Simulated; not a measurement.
# What other settings do to the phonons of LiPb (Pm-3m), part 2 of 2

Aim: a phonon run on LiPb (Pm-3m) at the usual settings, then tests of other inputs against it.

DFT PBEsol, scalar-relativistic, plane waves, PseudoDojo norm-conserving pseudopotentials.

So far, highest frequency on the path or at a solved wavevector (cm⁻¹): step 3 (phonons on a q mesh) 273.

The database entry behind the starting cell is an old determination (1941), so it need not match the best structure at ambient conditions.

## (5) Test: a typed displacement of 0.08 Å

The change under test: a typed displacement of 0.08 Å. A short step drowns in force noise and a long one picks up anharmonic terms. Against the base run the input also has finite displacements, to which this key belongs, in place of linear response, in a 2×2×2 supercell.

The input, input.yaml:

```yaml
crystal:
  lattice:
    - [3.5138236114, 0.0, 0.0]
    - [0.0, 3.5138236114, 0.0]
    - [0.0, 0.0, 3.5138236114]
  atoms:
    - { symbol: Li, position: [0.5, 0.5, 0.5] }
    - { symbol: Pb, position: [0.0, 0.0, 0.0] }
kpoints:
  mp_grid: { grid: [12, 12, 12] }
hamiltonian:
  xc: pbesol
  pseudopotentials: { kind: nc, accuracy: standard }
scf:
  occupations: { method: methfessel_paxton, width: 0.15 }
output:
  eigenvalues: true
phonons:
  method: fd
  supercell: [2, 2, 2]
  temperatures: { t_max: 1000, t_step: 50 }
  qpath:
    path:
      - [[0.0, 0.0, 0.0], [0.0, 0.5, 0.0], [0.5, 0.5, 0.0], [0.0, 0.0, 0.0], [0.5, 0.5, 0.5], [0.0, 0.5, 0.0]]
      - [[0.5, 0.5, 0.5], [0.5, 0.5, 0.0]]
    npoints: 10
  amplitude: 0.08
```

On the command line:

```bash
$ dft run input.yaml --threads 4 --pin off --max-ram 7168MiB --backend cpu --events-out ev --progress --plain --runs-dir out
```

Numbers of over 12 decimals in the logs are rounded to 6 here.

The log of the run:

```text
Engine: dft, aarch64-unknown-linux-gnu
Pseudopotentials: kind: nc
Pseudopotential: Li, nc, valence charge 3, recommended cutoff 1006.821291 eV (normal), Li.nc.paw (PseudoDojo's, or run here from an input of PseudoDojo's; its table is named by hamiltonian.pseudopotentials.accuracy)
Pseudopotential: Pb, nc, valence charge 14, recommended cutoff 850 eV (normal), Pb.nc.paw (PseudoDojo's, or run here from an input of PseudoDojo's; its table is named by hamiltonian.pseudopotentials.accuracy)
Functional definition: PBEsol
  exchange = pbesol_x
  correlation = pbesol_c
Crystal: 16 atoms, lattice volume = 347.080 Å³
Basis set: ecut = 1006.821291 eV, 25269 PW (Γ), exchange–correlation on 150×150×150 points (8 copies of the dense FFT grid, shifted against one another)
Bands: 88, of which v1, the nominal top of the filled ones, is band 68 counted from 1 (67 counted from 0)
Symmetry: 384 space group operations
k-points: 20 of 216
Non-local potential: Li, projectors of the file, l = 0: 2, l = 1: 2
Non-local potential: Pb, projectors of the file, l = 0: 3, l = 1: 2, l = 2: 2, l = 3: 1
Initial density: handed on by an earlier stage of this run
Initial wavefunctions: those handed on with the density
Functional: x = pbesol(κ = 0.804, μ = 0.123457), c = pbesol(β = 0.046)
SCF iter   1: F=—  HF=-16751.732767 eV  |F-HF|=—  |Δ(HF+E_count)|=         —  Δρ=4.29e-7  dr2=4.70e-10  ethr=7.35e-12  ⟨swp⟩=3.2  Hψ=4476  notcnv=0
preconditioner: auto → Kerker (q_TF=auto, 2.334 Å⁻¹)  [metal: Δε(μ)=0.038 eV  Ē_g=15.836 eV  σ=0.150 eV  W_gap=0.20  n_scr=80 (ndim 8)  ℏωp=21.8 eV  f_vac=0.000  D(μ)=6.40/eV (n_scr^D=32)]
SCF iter   2: F=-16751.732767 eV  HF=-16751.732767 eV  |F-HF|=6.55e-11  |Δ(HF+E_count)|=  1.67e-10  S|Δr|=    0.00e0  Δρ=1.88e-7  dr2=1.02e-10  ethr=1.00e-12  ⟨swp⟩=3.0  Hψ=4446  notcnv=0
SCF 1 converged in 2 iterations: F = -16751.732767 eV  dr2 = 1.02e-10
phonons: the bands overlap, so this run is a metal and interpolates without the dipole-dipole term. If the crystal is really an insulator or semiconductor, its LO-TO splitting is missing
Symmetry: 6 space group operations
k-points: 32 of 216 (time reversal used)
[...]
SCF 2 converged in 8 iterations: F = -16751.725798 eV  dr2 = 7.64e-11
Symmetry: 4 space group operations
k-points: 52 of 216 (time reversal used)
[...]
SCF 3 converged in 9 iterations: F = -16751.727567 eV  dr2 = 2.39e-11
the harmonic batch is solved at displacements of 0.04 Å and a dr2 threshold of 1.0e-9 eV too, to whose constants those of the typed 0.08 Å and 1.0e-9 eV are held (scf.occupations.method, Limitations)
[...]
SCF 4 converged in 2 iterations: F = -16751.732767 eV  dr2 = 1.02e-10
[...]
SCF 5 converged in 8 iterations: F = -16751.731022 eV  dr2 = 1.47e-11
[...]
```

Wall time 5 min (4 threads of Arm Neoverse V2, shared host); peak memory 4.6 GiB.

The run was cut off at its time limit.

The program's message: “Warning: RAYON_NUM_THREADS=4 ignor”

## (6) Test: response accuracy high

The change under test: response accuracy high. The key sets when the response loops end. Against the base run the input also has a 2×2×2 q mesh.

input.yaml: that of step 5 with these lines changed.

```diff
@@ -18,4 +18,4 @@
 phonons:
-  method: fd
-  supercell: [2, 2, 2]
+  method: dfpt
+  qmesh: [2, 2, 2]
   temperatures: { t_max: 1000, t_step: 50 }
@@ -26,2 +26,2 @@
     npoints: 10
-  amplitude: 0.08
+  response_accuracy: high
```

The log of the run:

```text
[...]
Crystal: 2 atoms, lattice volume = 43.385 Å³
Basis set: ecut = 1006.821291 eV, 3119 PW (Γ), exchange–correlation on 80×80×80 points (8 copies of the dense FFT grid, shifted against one another)
Bands: 13, of which v1, the nominal top of the filled ones, is band 9 counted from 1 (8 counted from 0)
Symmetry: 48 space group operations
k-points: 84 of 1728
[...]
SCF iter   1: F=—  HF=-2094.201937 eV  |F-HF|=—  |Δ(HF+E_count)|=         —  Δρ=2.79e-2  dr2=4.59e-1  ethr=3.10e-3  ⟨swp⟩=5.0  Hψ=6322  notcnv=0
[...]
SCF iter   7: F=-2093.966596 eV  HF=-2093.966596 eV  |F-HF|=1.36e-12  |Δ(HF+E_count)|=  6.55e-11  S|Δr|=    0.00e0  Δρ=8.52e-8  dr2=1.93e-12  ethr=1.00e-12  ⟨swp⟩=9.0  Hψ=6320  notcnv=0
SCF 1 converged in 7 iterations: F = -2093.966596 eV  dr2 = 1.93e-12
[...]
SCF converged after 7 iterations
[...]
Free energy (F): -2093.966596 eV
[...]
Internal energy: -2093.966815 eV  (E = F + TS)
E sigma→0 (E₀):  -2093.966651 eV
Entropy (-TS):   0.000219 eV (0.110 meV/atom)
Fermi energy:    8.682379 eV
[...]
--- Band table (eV; the first three rows and the last of 84) ---
  k-point 0: bands = [... 5 lower, -7.9765, -1.9718, 10.9463, 10.9463, 10.9463, 14.2639, 15.1500, 15.1500]
  k-point 1: bands = [... 5 lower, -7.9760, -1.9015, 10.1322, 11.0439, 11.0439, 14.4273, 15.2091, 15.9396]
  k-point 2: bands = [... 5 lower, -7.9747, -1.6941, 8.6450, 11.3316, 11.3316, 14.5134, 15.3861, 17.7320]
  k-point 83: bands = [... 5 lower, -7.8411, 2.9425, 8.0324, 8.0324, 8.0324, 11.1652, 11.1652, 11.1652]
[...]
ASR residual: 3.818e-5 → 0.000e0 eV/Å²; symmetrization residual: 1.796e-8 eV/Å²
  ASR residual per site (eV/Å²): 3.82e-5 3.76e-5
  Γ frequencies (cm⁻¹): 0.00 0.00 0.00 257.06 257.06 257.06
--- Phonons (arbitrary-q DFPT): 4 irreducible q on the 2×2×2 mesh ---
[...]
interpolated dispersion: 62 rows × 6 modes
[...]
```

Wall time 85 s (4 threads); peak memory 1.5 GiB; 5.5 min of CPU time.

This step gave:

```
sum-rule residual before enforcement : 3.82e-5 eV/Å²
mean frequency                       : 147.4 cm⁻¹
Debye temperature (second moment)    : 338 K
logarithmic mean frequency           : 99.5 cm⁻¹
zero-point energy per atom           : 27.41 meV
heat capacity at 300 K               : 23.46 J/(mol atoms K)
vibrational entropy at 300 K         : 44.15 J/(mol atoms K)
```

Frequencies (cm⁻¹) solved at each irreducible wavevector; negative means imaginary. Frequencies by wavevector, by row:

| q in reciprocal lattice units | star | mode 1 | mode 2 | mode 3 | mode 4 | mode 5 | mode 6 |
| --- | --- | --- | --- | --- | --- | --- | --- |
| 0 0 0 | 1 | 0 | 0 | 0 | 257.1 | 257.1 | 257.1 |
| 0 0 -0.5 | 3 | 50.9 | 50.9 | 66.9 | 237.7 | 237.7 | 263.5 |
| 0 -0.5 -0.5 | 3 | 31 | 31 | 53.7 | 259.4 | 273.1 | 273.1 |
| -0.5 -0.5 -0.5 | 1 | 21.9 | 21.9 | 21.9 | 225.9 | 225.9 | 225.9 |

Patterns of degenerate modes are one choice out of their space. The modes at Γ (shares of kinetic energy by element, %):

| mode | frequency (cm⁻¹) | symmetry | Li % | Pb % |
| --- | --- | --- | --- | --- |
| 1 | 0.0 | acoustic | 3 | 97 |
| 2 | 0.0 | acoustic | 3 | 97 |
| 3 | 0.0 | acoustic | 3 | 97 |
| 4 | 257.1 | T1u | 97 | 3 |
| 5 | 257.1 | T1u | 97 | 3 |
| 6 | 257.1 | T1u | 97 | 3 |

With response accuracy high the modes at Γ move by less than 0.1 cm⁻¹.

## (7) Outcome

```
highest optical mode at the zone centre (no LO-TO term), base                   : 257 cm⁻¹
lowest optical zone-centre mode, base                                           : 257 cm⁻¹
highest optical mode at the zone centre (no LO-TO term), response accuracy high : 257 cm⁻¹
lowest optical zone-centre mode, response accuracy high                         : 257 cm⁻¹
```

**Reading.** With field response on the run was refused at the start: a field response asked of a metal. With a typed displacement of 0.08 Å the run was stopped at its time limit after 298 s, which says nothing on the setting. With response accuracy high the modes at Γ move by less than 0.1 cm⁻¹. With no gap, or one that is small against the smearing, the frequencies hang on the k mesh and the smearing, most of all near Kohn anomalies. The phonon runs are without spin polarisation, although the cell has an odd electron count. Spin-orbit coupling is left out, which can matter for the heavy elements here. A phonon run warned that its eigensolver left some bands unconverged in a pass. These are harmonic frequencies at zero temperature: anharmonic shifts, linewidths and thermal expansion are left out.

[Logs are printed without paths, hosts, clocks, repeated set-up lines and the standing remarks that a program may print on its own settings, such as how far it seeks lower states.]

[Hosts, paths, dates, database ids (printed as entryN), source tags and the programs' standing remarks are cut or masked in the printed files.]
